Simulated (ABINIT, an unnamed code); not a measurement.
## Dysprosium (P6_3/mmc): electron-phonon coupling

Wanted: the coupling constant λ of Dysprosium (P6_3/mmc) at ambient pressure.

Main program and level: ABINIT 10.8.3; DFT PBE, scalar-relativistic, plane waves, PseudoDojo norm-conserving, 4f in core pseudopotentials.

Most raw output is cut from this account.

## Step 1: Starting point

It takes space group P6_3/mmc (No. 194, hexagonal). Conventional cell: a = 3.590 Å, b = 3.590 Å, c = 5.647 Å, α = 90.00°, β = 90.00°, γ = 120.00°. Dy has 12 Dy at 3.50 to 3.59 Å nearest.

## Step 2: A probe with smearing

A first run with smearing and empty bands tells whether the crystal has a gap, which decides between fixed occupations and smearing later on.

Input file probe.abi:

```
# ground state
tolvrs 1.0d-08
prtden 1
prtwf 1

# basis, mesh and filling
ecut 19.0
ngkpt 6 6 4
nshiftk 1
shiftk 0.0 0.0 0.0
istwfk *1
occopt 7
tsmear 0.005
nband 18
nstep 100
diemac 9.0
prtebands 0
prtgsr 0

# cell and atoms
acell 6.784683705 6.784683705 10.67222829
rprim 
    1.0 0.0 0.0
    -0.5 0.8660254038 0.0
    0.0 0.0 1.0
ntypat 1
znucl 66
natom 2
typat 1 1
xred 
    1/3 2/3 0.25
    2/3 1/3 0.75
pp_dirpath "./pseudo"
pseudos "Dy.upf"
```

Command:

```console
> OMP_NUM_THREADS=1 mpirun -n 16 abinit probe.abi > probe.log
```

Wall time 3.7 s (16 MPI ranks of Arm Neoverse V1, shared host).

This step gave:

- volume per atom: 31.52 Å³
- pressure: -1.501 GPa
- gap on the k-mesh: 0 eV

No gap opens on this mesh, so smearing is kept; the printed pressure holds the stress of the finite basis too.

## Step 3: Relaxation

The harmonic expansion needs vanishing forces, and a free crystal bears no stress, so cell and atoms are brought to rest. Stress is more sensitive to the basis than forces are: the last 3 Ha under the cutoff are smoothed with ecutsm, and the cutoff is raised above that of the later runs.

Input file relax.abi:

```
# relaxation
ionmov 2
optcell 2
dilatmx 1.08
ntime 40
tolmxf 1.0d-05
tolvrs 1.0d-14
prtwf 0
prtden 0
chksymtnons 0

# basis, mesh and filling
ecut 25.0
ecutsm 3.0
ngkpt 9 9 6
nshiftk 1
shiftk 0.0 0.0 0.0
istwfk *1
occopt 7
tsmear 0.01
nband 18
nstep 100
diemac 1000000.0
prtebands 0
prtgsr 0

# cell and atoms
acell 6.784683705 6.784683705 10.67222829
rprim 
    1.0 0.0 0.0
    -0.5 0.8660254038 0.0
    0.0 0.0 1.0
ntypat 1
znucl 66
natom 2
typat 1 1
xred 
    1/3 2/3 0.25
    2/3 1/3 0.75
pp_dirpath "./pseudo"
pseudos "Dy.upf"
```

Command:

```console
> OMP_NUM_THREADS=1 mpirun -n 16 abinit relax.abi > relax.log
```

The job ended after 34 s (16 MPI ranks).

Relaxation path:

```tsv
step	energy less that of the first step (eV)	largest force (eV/Å)	volume (Å³)
1	0.0000	0.0000	63.04
2	-0.0001	0.0000	63.08
3	-0.0003	0.0000	63.41
4	-0.0003	0.0000	63.41
5	-0.0004	0.0000	63.37
6	-0.0004	0.0000	63.36
```

```tsv
conventional cell, symmetrised	before	after	change
a (Å)	3.590	3.602	+0.3 %
b (Å)	3.590	3.602	+0.3 %
c (Å)	5.647	5.638	-0.2 %
volume (Å³/atom)	31.52	31.68	+0.5 %
```

The relaxed structure:

```xyz
2
Lattice="3.6022 0.0000 0.0000 -1.8011 3.1196 0.0000 0.0000 0.0000 5.6385" Properties=species:S:1:pos:R:3 pbc="T T T"
Dy    0.0000    2.0797    1.4096
Dy    1.8011    1.0399    4.2288
```

Numbers from this step:

```yaml
volume_per_atom: 31.68 Å³
pressure: -0.001296 GPa
```

The volume changes by +0.5 % in this run and stands +0.5 % from the first cell.

## Step 4: Ground state

The response is built on these wavefunctions, so the potential is converged far more tightly than an energy would need. Smearing stays on, as the first look found no gap above 0.3 eV.

Input file gs.abi:

```
# ground state
tolvrs 1.0d-16
prtden 1
prtwf 1

# basis, mesh and filling
ecut 19.0
ngkpt 12 12 6
nshiftk 1
shiftk 0.0 0.0 0.0
istwfk *1
occopt 7
tsmear 0.01
nband 18
nstep 100
diemac 1000000.0
prtebands 0
prtgsr 0

# cell and atoms
acell 6.807202737 6.807202737 10.65514636
rprim 
    1.0 0.0 0.0
    -0.5 0.8660254038 0.0
    0.0 0.0 1.0
ntypat 1
znucl 66
natom 2
typat 1 1
xred 
    1/3 2/3 0.25
    2/3 1/3 0.75
pp_dirpath "./pseudo"
pseudos "Dy.upf"
```

Command:

```console
> OMP_NUM_THREADS=1 mpirun -n 16 abinit gs.abi > gs.log
```

Elapsed: 8.5 s, on 16 MPI ranks.

Numbers from this step:

* pressure: -1.706 GPa

The cell stands at -1.7 GPa: the relaxation ran with a smoothed and higher cutoff and on another k mesh.

## Step 5: Linear response at Γ

At q = 0 one unit cell holds all displacements. The response is solved for single atoms along the cell's directions, and symmetry skips those that follow from others. The crystal is treated as a metal, which screens a static field, so no field response is asked.

Input file dfpt_gamma.abi:

```

# common to the responses
getwfk_filepath "gso_WFK"
kptopt 2
nqpt 1
qpt 0.0 0.0 0.0
asr 0
chneut 0

# displacements
rfphon 1
rfatpol 1 2
rfdir 1 1 1
tolvrs 1.0d-10
prtwf 0
prtpot 1

# basis, mesh and filling
ecut 19.0
ngkpt 12 12 6
nshiftk 1
shiftk 0.0 0.0 0.0
istwfk *1
occopt 7
tsmear 0.01
nband 18
nstep 100
diemac 1000000.0
prtebands 0
prtgsr 0

# cell and atoms
acell 6.807202737 6.807202737 10.65514636
rprim 
    1.0 0.0 0.0
    -0.5 0.8660254038 0.0
    0.0 0.0 1.0
ntypat 1
znucl 66
natom 2
typat 1 1
xred 
    1/3 2/3 0.25
    2/3 1/3 0.75
pp_dirpath "./pseudo"
pseudos "Dy.upf"
```

Command:

```console
> OMP_NUM_THREADS=1 mpirun -n 16 abinit dfpt_gamma.abi > dfpt_gamma.log
```

It took 32 s on 16 MPI ranks; 8.6 min of CPU time.

This step gave:

* largest acoustic frequency at the zone centre before the sum rule: 1.12 cm⁻¹
* highest optical zone-centre mode (no LO-TO term): 107.3 cm⁻¹
* lowest optical zone-centre mode: 63.24 cm⁻¹

The acoustic modes at Γ come out as far as 1.1 cm⁻¹ from zero, where they should vanish, a small numerical error.

## Step 6: Phonons on a q mesh

Linear response treats each wavevector of the 4×4×2 mesh in the unit cell; the first-order potentials are kept for the electron-phonon matrix elements.

Input file dfpt_q.abi:

```
ndtset 7

# wavevectors
qpt1 0.25 0.0 0.0
qpt2 0.5 0.0 0.0
qpt3 0.25 0.25 0.0
qpt4 0.0 0.0 0.5
qpt5 0.25 0.0 0.5
qpt6 0.5 0.0 0.5
qpt7 0.25 0.25 0.5

# displacements
getwfk_filepath "gso_WFK"
getwfq_filepath "gso_WFK"
kptopt 3
nqpt 1
rfphon 1
rfatpol 1 2
rfdir 1 1 1
tolvrs 1.0d-10
prtwf 0
prtpot 1

# basis, mesh and filling
ecut 19.0
ngkpt 12 12 6
nshiftk 1
shiftk 0.0 0.0 0.0
istwfk *1
occopt 7
tsmear 0.01
nband 18
nstep 100
diemac 1000000.0
prtebands 0
prtgsr 0

# cell and atoms
acell 6.807202737 6.807202737 10.65514636
rprim 
    1.0 0.0 0.0
    -0.5 0.8660254038 0.0
    0.0 0.0 1.0
ntypat 1
znucl 66
natom 2
typat 1 1
xred 
    1/3 2/3 0.25
    2/3 1/3 0.75
pp_dirpath "./pseudo"
pseudos "Dy.upf"
```

Command:

```console
> OMP_NUM_THREADS=1 mpirun -n 16 abinit dfpt_q.abi > dfpt_q.log
```

Run time: 18 min. Hardware: 16 MPI ranks.

This step gave:

| Item | Value |
| --- | --- |
| lowest mode on the q mesh (acoustic ones at the zone centre apart) | 41.18 cm⁻¹ |

Frequencies (cm⁻¹) before the sum rule at the irreducible wavevectors but Γ, which is solved apart; negative means imaginary. Frequencies by wavevector:

```tsv
q (fractions)	star	mode 1	mode 2	mode 3	mode 4	mode 5	mode 6
0.25 0 0	6	41.18	42.3	68.59	77.78	86.47	107.4
0.5 0 0	3	54.53	63.32	88.58	98.85	99.75	100.5
0.25 0.25 0	6	65.13	69.61	75.41	94.48	94.6	98.74
0 0 0.5	1	46.3	46.3	46.3	46.3	81.48	81.48
0.25 0 0.5	6	62.24	62.24	62.83	62.83	93.63	93.64
0.5 0 0.5	3	66	66	74.94	74.94	100.3	100.3
0.25 0.25 0.5	6	51.91	51.91	88.46	88.46	101.7	101.7
```

## Step 7: Interpolated phonon bands

anaddb transforms the dynamical matrices to force constants and back along the path; points of the mesh come back as solved, but for the sum rule and, in polar crystals, the LO-TO term at Γ; the rest is interpolation.

Input file anaddb.abi:

```
ddb_filepath "all_DDB"
output_file "anaddb.abo"
outdata_prefix "anaddb"
ifcflag 1
ngqpt 4 4 2
nqshft 1
q1shft 0.0 0.0 0.0
asr 1
chneut 0
dipdip 0
dipquad 0
quadquad 0
enunit 0
eivec 0
nph1l 93
qph1l 
    0.0 0.0 0.0 1.0
    0.05 0.0 0.0 1.0
    0.1 0.0 0.0 1.0
    0.15 0.0 0.0 1.0
    0.2 0.0 0.0 1.0
    0.25 0.0 0.0 1.0
    0.3 0.0 0.0 1.0
    0.35 0.0 0.0 1.0
    0.4 0.0 0.0 1.0
    0.45 0.0 0.0 1.0
    0.5 0.0 0.0 1.0
    0.48333333 0.03333333 0.0 1.0
    0.46666667 0.06666667 0.0 1.0
    0.45 0.1 0.0 1.0
    0.43333333 0.13333333 0.0 1.0
    0.41666667 0.16666667 0.0 1.0
    0.4 0.2 0.0 1.0
    0.38333333 0.23333333 0.0 1.0
    0.36666667 0.26666667 0.0 1.0
    0.35 0.3 0.0 1.0
    0.33333333 0.33333333 0.0 1.0
    0.3 0.3 0.0 1.0
    0.26666667 0.26666667 0.0 1.0
    0.23333333 0.23333333 0.0 1.0
    0.2 0.2 0.0 1.0
    0.16666667 0.16666667 0.0 1.0
    0.13333333 0.13333333 0.0 1.0
    0.1 0.1 0.0 1.0
    0.06666667 0.06666667 0.0 1.0
    0.03333333 0.03333333 0.0 1.0
    0.0 0.0 0.0 1.0
    0.0 0.0 0.05 1.0
    0.0 0.0 0.1 1.0
    0.0 0.0 0.15 1.0
    0.0 0.0 0.2 1.0
    0.0 0.0 0.25 1.0
    0.0 0.0 0.3 1.0
    0.0 0.0 0.35 1.0
    0.0 0.0 0.4 1.0
    0.0 0.0 0.45 1.0
    0.0 0.0 0.5 1.0
    0.05 0.0 0.5 1.0
    0.1 0.0 0.5 1.0
    0.15 0.0 0.5 1.0
    0.2 0.0 0.5 1.0
    0.25 0.0 0.5 1.0
    0.3 0.0 0.5 1.0
    0.35 0.0 0.5 1.0
    0.4 0.0 0.5 1.0
    0.45 0.0 0.5 1.0
    0.5 0.0 0.5 1.0
    0.48333333 0.03333333 0.5 1.0
    0.46666667 0.06666667 0.5 1.0
    0.45 0.1 0.5 1.0
    0.43333333 0.13333333 0.5 1.0
    0.41666667 0.16666667 0.5 1.0
    0.4 0.2 0.5 1.0
    0.38333333 0.23333333 0.5 1.0
    0.36666667 0.26666667 0.5 1.0
    0.35 0.3 0.5 1.0
    0.33333333 0.33333333 0.5 1.0
    0.3 0.3 0.5 1.0
    0.26666667 0.26666667 0.5 1.0
    0.23333333 0.23333333 0.5 1.0
    0.2 0.2 0.5 1.0
    0.16666667 0.16666667 0.5 1.0
    0.13333333 0.13333333 0.5 1.0
    0.1 0.1 0.5 1.0
    0.06666667 0.06666667 0.5 1.0
    0.03333333 0.03333333 0.5 1.0
    0.0 0.0 0.5 1.0
    0.5 0.0 0.5 1.0
    0.5 0.0 0.45 1.0
    0.5 0.0 0.4 1.0
    0.5 0.0 0.35 1.0
    0.5 0.0 0.3 1.0
    0.5 0.0 0.25 1.0
    0.5 0.0 0.2 1.0
    0.5 0.0 0.15 1.0
    0.5 0.0 0.1 1.0
    0.5 0.0 0.05 1.0
    0.5 0.0 0.0 1.0
    0.33333333 0.33333333 0.5 1.0
    0.33333333 0.33333333 0.45 1.0
    0.33333333 0.33333333 0.4 1.0
    0.33333333 0.33333333 0.35 1.0
    0.33333333 0.33333333 0.3 1.0
    0.33333333 0.33333333 0.25 1.0
    0.33333333 0.33333333 0.2 1.0
    0.33333333 0.33333333 0.15 1.0
    0.33333333 0.33333333 0.1 1.0
    0.33333333 0.33333333 0.05 1.0
    0.33333333 0.33333333 0.0 1.0
```

Input file mrgddb.in:

```
all_DDB
merged
8
dfpt_gammao_DDB
dfpt_qo_DS1_DDB
dfpt_qo_DS2_DDB
dfpt_qo_DS3_DDB
dfpt_qo_DS4_DDB
dfpt_qo_DS5_DDB
dfpt_qo_DS6_DDB
dfpt_qo_DS7_DDB
```

Command:

```console
> mrgddb < mrgddb.in > mrgddb.log
> OMP_NUM_THREADS=1 anaddb anaddb.abi > anaddb.log
```

Elapsed: 0.53 s, on 1 thread.

This step gave:

```yaml
lowest_frequency_on_the_path: 0 cm⁻¹
```

Anaddb. The phonon branches at the labelled points (cm⁻¹):

```tsv
point	branch 1	branch 2	branch 3	branch 4	branch 5	branch 6
Γ	0	0	0	63	63	107
halfway	41	42	69	78	86	107
M	54	63	89	99	100	100
halfway	65	68	85	93	97	100
K	79	79	79	79	90	101
halfway	48	50	66	87	90	106
Γ	0	0	0	63	63	107
halfway	26	26	46	59	59	101
A	46	46	46	46	82	82
halfway	62	62	63	63	94	94
L	66	66	75	75	100	100
halfway	54	54	88	88	102	102
H	49	49	96	96	101	101
halfway	55	55	74	74	96	96
A	46	46	46	46	82	82
jump to L	66	66	75	75	100	100
halfway	60	61	81	92	100	101
M	54	63	89	99	100	100
jump to H	49	49	96	96	101	101
halfway	59	59	92	95	95	100
K	79	79	79	79	90	101
```

All branches are real along the path.

## Step 8: Sums over the zone

Sums over the zone need many more wavevectors than were solved, so the interpolation is sampled on a dense mesh.

Input file anaddb.abi:

```
ddb_filepath "all_DDB"
output_file "anaddb.abo"
outdata_prefix "anaddb"
ifcflag 1
ngqpt 4 4 2
nqshft 1
q1shft 0.0 0.0 0.0
asr 1
chneut 0
dipdip 0
dipquad 0
quadquad 0
prtdos 2
ng2qpt 14 14 8
dosdeltae 4.5563e-06
ntemper 11
temperinc 100.0
tempermin 0.0
```

Command:

```console
> OMP_NUM_THREADS=1 anaddb anaddb.abi > anaddb.log
```

Wall time 0.56 s (1 thread).

Read from the output:

| Item | Value |
| --- | --- |
| share of modes beyond 3i cm⁻¹ on the dense interpolated mesh | 0 |
| zero-point energy per atom | 14.22 meV |
| heat capacity at 300 K | 24.65 J/(mol atoms K) |
| vibrational entropy at 300 K | 51.19 J/(mol atoms K) |

The phonon density of states has structure finer than the step of the table below, so its rows give means over 5 cm⁻¹, whole bins alone (the curve runs from -30 to 137 cm⁻¹). Peaks (cm⁻¹: height): 56.0: 0.118, 101.0: 0.255.

Tetrahedra. Phonon density of states against wavenumber; means over each step:

wavenumber (cm⁻¹), phonon density of states (1/cm⁻¹/cell) and a bar:
```
        0      0.000 
        5      0.000 
       10      0.001 
       15      0.002 
       20      0.004 #
       25      0.006 #
       30      0.009 ##
       35      0.014 ##
       40      0.020 ###
       45      0.031 #####
       50      0.074 ############
       55      0.108 #################
       60      0.088 ##############
       65      0.083 #############
       70      0.063 ##########
       75      0.072 ############
       80      0.095 ###############
       85      0.084 #############
       90      0.089 ##############
       95      0.103 #################
      100      0.187 ##############################
      105      0.066 ###########
      110      0.005 #
      115      0.000
```

Harmonic thermodynamic functions per atom, summed over the density of states scaled to three modes an atom; melting is ignored. Thermodynamic functions:

```tsv
T (K)	F_vib (meV/atom)	S (J/mol-atom/K)	C_V (J/mol-atom/K)
0	14.22	0	0
50	12.3	11.01	16.83
100	2.73	24.93	22.45
200	-32.44	41.26	24.28
300	-80.68	51.19	24.65
400	-137.6	58.3	24.78
500	-201	63.84	24.84
600	-269.6	68.37	24.87
700	-342.5	72.2	24.89
800	-419.1	75.53	24.9
900	-498.9	78.46	24.91
1000	-581.6	81.08	24.92
```

At 300 K the heat capacity has reached 99 % of the Dulong-Petit value.

## Step 9: Levels on a dense mesh

The coupling is a sum over pairs of states at the Fermi level and needs a much denser mesh than the density does.

Input file nscf.abi:

```
# bands on a dense mesh
iscf -2
getden_filepath "gso_DEN"
tolwfr 1.0d-16
nbdbuf 2
prtwf 1

# basis, mesh and filling
ecut 19.0
ngkpt 24 24 12
nshiftk 1
shiftk 0.0 0.0 0.0
istwfk *1
occopt 7
tsmear 0.01
nband 18
nstep 100
diemac 1000000.0
prtebands 0
prtgsr 0

# cell and atoms
acell 6.807202737 6.807202737 10.65514636
rprim 
    1.0 0.0 0.0
    -0.5 0.8660254038 0.0
    0.0 0.0 1.0
ntypat 1
znucl 66
natom 2
typat 1 1
xred 
    1/3 2/3 0.25
    2/3 1/3 0.75
pp_dirpath "./pseudo"
pseudos "Dy.upf"
```

Command:

```console
> OMP_NUM_THREADS=1 mpirun -n 16 abinit nscf.abi > nscf.log
```

Wall time 30 s (16 MPI ranks).

## Step 10: Electron-phonon sums

The double-delta sum over the Fermi surface is done by tetrahedra, which need no width.

Input file eph.abi:

```
# electron-phonon driver
optdriver 7
eph_task 1
getwfk_filepath "nscfo_WFK"
getddb_filepath "all_DDB"
getdvdb_filepath "all_DVDB"
ddb_ngqpt 4 4 2
eph_intmeth 2
eph_fsewin 0.15
symdynmat 0
dipdip 0
dipquad 0
quadquad 0
ph_ngqpt 12 12 12
ph_nqshift 1
ph_qshift 0.0 0.0 0.0
ph_intmeth 1
ph_smear 3.0 meV
ph_ndivsm 8
ph_nqpath 8
ph_qpath 
    0.0 0.0 0.0
    0.5 0.0 0.0
    0.33333333 0.33333333 0.0
    0.0 0.0 0.0
    0.0 0.0 0.5
    0.5 0.0 0.5
    0.33333333 0.33333333 0.5
    0.0 0.0 0.5
prtphdos 0

# basis, mesh and filling
ecut 19.0
ngkpt 24 24 12
nshiftk 1
shiftk 0.0 0.0 0.0
istwfk *1
occopt 7
tsmear 0.01
nband 18
nstep 100
diemac 1000000.0
prtebands 0
prtgsr 0

# cell and atoms
acell 6.807202737 6.807202737 10.65514636
rprim 
    1.0 0.0 0.0
    -0.5 0.8660254038 0.0
    0.0 0.0 1.0
ntypat 1
znucl 66
natom 2
typat 1 1
xred 
    1/3 2/3 0.25
    2/3 1/3 0.75
pp_dirpath "./pseudo"
pseudos "Dy.upf"
```

Command:

```console
> mrgdv merge all_DVDB dfpt_gammao_POT1 dfpt_gammao_POT3 dfpt_qo_DS1_POT1 dfpt_qo_DS1_POT2 dfpt_qo_DS1_POT3 dfpt_qo_DS2_POT1 dfpt_qo_DS2_POT2 dfpt_qo_DS2_POT3 dfpt_qo_DS3_POT1 dfpt_qo_DS3_POT3 dfpt_qo_DS4_POT1 dfpt_qo_DS4_POT3 dfpt_qo_DS5_POT1 dfpt_qo_DS5_POT2 dfpt_qo_DS5_POT3 dfpt_qo_DS6_POT1 dfpt_qo_DS6_POT2 dfpt_qo_DS6_POT3 dfpt_qo_DS7_POT1 dfpt_qo_DS7_POT3
> OMP_NUM_THREADS=1 mpirun -n 16 abinit eph.abi > eph.log
```

Run time: 2.1 min. Hardware: 16 MPI ranks; 34 min of CPU time.

Numbers from this step:

| Item | Value |
| --- | --- |
| electron-phonon coupling constant | 0.8208 |
| density of states at the Fermi level | 3.881 states/eV/cell |
| logarithmic mean frequency weighted by the coupling | 100.3 K |

Couplings of single modes at the solved wavevectors; frequencies and widths converted from Hartree. Mode couplings, the first 40 of 45 rows:

```tsv
q (fractions)	mode	frequency (cm⁻¹)	lambda	linewidth (GHz)
0 0 0	4	63.2	1.127	204.2
0 0 0	5	63.2	1.123	203.6
0 0 0	6	107.3	0.2113	110.2
0.25 0 0	1	41.2	0.0845	6.49
0.25 0 0	2	42.3	0.0614	4.97
0.25 0 0	3	68.6	0.2372	50.57
0.25 0 0	4	77.8	0.0761	20.87
0.25 0 0	5	86.5	0.1649	55.87
0.25 0 0	6	107.4	0.0317	16.56
0.5 0 0	1	54.5	0.0216	2.91
0.5 0 0	2	63.3	0.1839	33.41
0.5 0 0	3	88.6	0.4966	176.6
0.5 0 0	4	98.9	0.0961	42.58
0.5 0 0	5	99.7	0.0428	19.3
0.5 0 0	6	100.5	0.0767	35.05
0.25 0.25 0	1	65.1	0.0916	17.6
0.25 0.25 0	2	69.6	0.1177	25.84
0.25 0.25 0	3	75.4	0.1681	43.31
0.25 0.25 0	4	94.5	0.0482	19.5
0.25 0.25 0	5	94.6	0.11	44.6
0.25 0.25 0	6	98.7	0.0842	37.2
0 0 0.5	1	46.3	0.0838	8.14
0 0 0.5	2	46.3	0.0841	8.17
0 0 0.5	3	46.3	0.0845	8.21
0 0 0.5	4	46.3	0.0845	8.21
0 0 0.5	5	81.5	0.2809	84.49
0 0 0.5	6	81.5	0.2809	84.49
0.25 0 0.5	1	62.2	0.2016	35.39
0.25 0 0.5	2	62.2	0.2016	35.39
0.25 0 0.5	3	62.8	0.1468	26.26
0.25 0 0.5	4	62.8	0.1468	26.26
0.25 0 0.5	5	93.6	0.0646	25.67
0.25 0 0.5	6	93.6	0.0646	25.67
0.5 0 0.5	1	66	0.18	35.53
0.5 0 0.5	2	66	0.1801	35.55
0.5 0 0.5	3	74.9	0.1176	29.91
0.5 0 0.5	4	74.9	0.1175	29.89
0.5 0 0.5	5	100.3	0.0753	34.33
0.5 0 0.5	6	100.3	0.0753	34.33
0.25 0.25 0.5	1	51.9	0.3104	37.9
```

The run also writes an interpolated α²F; it is smeared by 3 meV, which distorts soft spectra, and is not used here.

λ sums to 0.82 on the q mesh, where the acoustic modes at Γ count as zero; the strongest single coupling, 1.1, is that of mode 4 at q = (0 0 0) (the Gaussian sums give totals of 0.67 and 0.52), a spike that the Gaussian sums don't show.

## Step 11: Coupling on the Fermi surface

The same sum with Gaussians of 0.14 eV shows how far λ hangs on the way of summing.

eph.abi, as its differences from that of step 10:

```diff
@@ -7,3 +7,4 @@
 ddb_ngqpt 4 4 2
-eph_intmeth 2
+eph_intmeth 1
+eph_fsmear 0.005
 eph_fsewin 0.15
```

Command:

```console
> OMP_NUM_THREADS=1 mpirun -n 16 abinit eph.abi > eph.log
```

It took 2.8 min on 16 MPI ranks.

Numbers from this step:

* electron-phonon coupling constant: 0.6696
* logarithmic mean frequency weighted by the coupling: 99.4 K

Couplings of single modes at the solved wavevectors; frequencies and widths converted from Hartree. Mode couplings, the first 40 of 45 rows:

```tsv
q (fractions)	mode	frequency (cm⁻¹)	lambda	linewidth (GHz)
0 0 0	4	63.2	0.259	46.93
0 0 0	5	63.2	0.259	46.93
0 0 0	6	107.3	0.0862	44.92
0.25 0 0	1	41.2	0.118	9.07
0.25 0 0	2	42.3	0.0903	7.31
0.25 0 0	3	68.6	0.1345	28.66
0.25 0 0	4	77.8	0.1133	31.07
0.25 0 0	5	86.5	0.1208	40.94
0.25 0 0	6	107.4	0.0452	23.63
0.5 0 0	1	54.5	0.0839	11.31
0.5 0 0	2	63.3	0.0947	17.2
0.5 0 0	3	88.6	0.1372	48.8
0.5 0 0	4	98.9	0.0439	19.42
0.5 0 0	5	99.7	0.039	17.6
0.5 0 0	6	100.5	0.0799	36.56
0.25 0.25 0	1	65.1	0.1275	24.5
0.25 0.25 0	2	69.6	0.1204	26.44
0.25 0.25 0	3	75.4	0.1558	40.14
0.25 0.25 0	4	94.5	0.0652	26.39
0.25 0.25 0	5	94.6	0.1108	44.95
0.25 0.25 0	6	98.7	0.0822	36.31
0 0 0.5	1	46.3	0.0692	6.72
0 0 0.5	2	46.3	0.0692	6.72
0 0 0.5	3	46.3	0.0692	6.72
0 0 0.5	4	46.3	0.0692	6.72
0 0 0.5	5	81.5	0.095	28.58
0 0 0.5	6	81.5	0.095	28.58
0.25 0 0.5	1	62.2	0.1119	19.63
0.25 0 0.5	2	62.2	0.1119	19.63
0.25 0 0.5	3	62.8	0.1372	24.53
0.25 0 0.5	4	62.8	0.1371	24.53
0.25 0 0.5	5	93.6	0.06	23.85
0.25 0 0.5	6	93.6	0.06	23.85
0.5 0 0.5	1	66	0.176	34.72
0.5 0 0.5	2	66	0.176	34.72
0.5 0 0.5	3	74.9	0.1043	26.54
0.5 0 0.5	4	74.9	0.1043	26.54
0.5 0 0.5	5	100.3	0.0872	39.77
0.5 0 0.5	6	100.3	0.0872	39.77
0.25 0.25 0.5	1	51.9	0.2987	36.47
```

The run also writes an interpolated α²F; it is smeared by 3 meV, which distorts soft spectra, and is not used here.

λ sums to 0.67 on the q mesh, where the acoustic modes at Γ count as zero, against 0.82 by tetrahedra; the strongest single coupling, 0.30, is that of mode 1 at q = (0.25 0.25 0.5).

(Part 1 of 2 ends here.)

[Host names and launcher messages were left out of these logs when they were recorded.]

[Logs are printed without paths, hosts, clocks, repeated set-up lines and the standing remarks that a program may print on its own settings, such as how far it seeks lower states.]

[Hosts, paths, dates, database ids (printed as entryN), source tags and the programs' standing remarks are cut or masked in the printed files.]
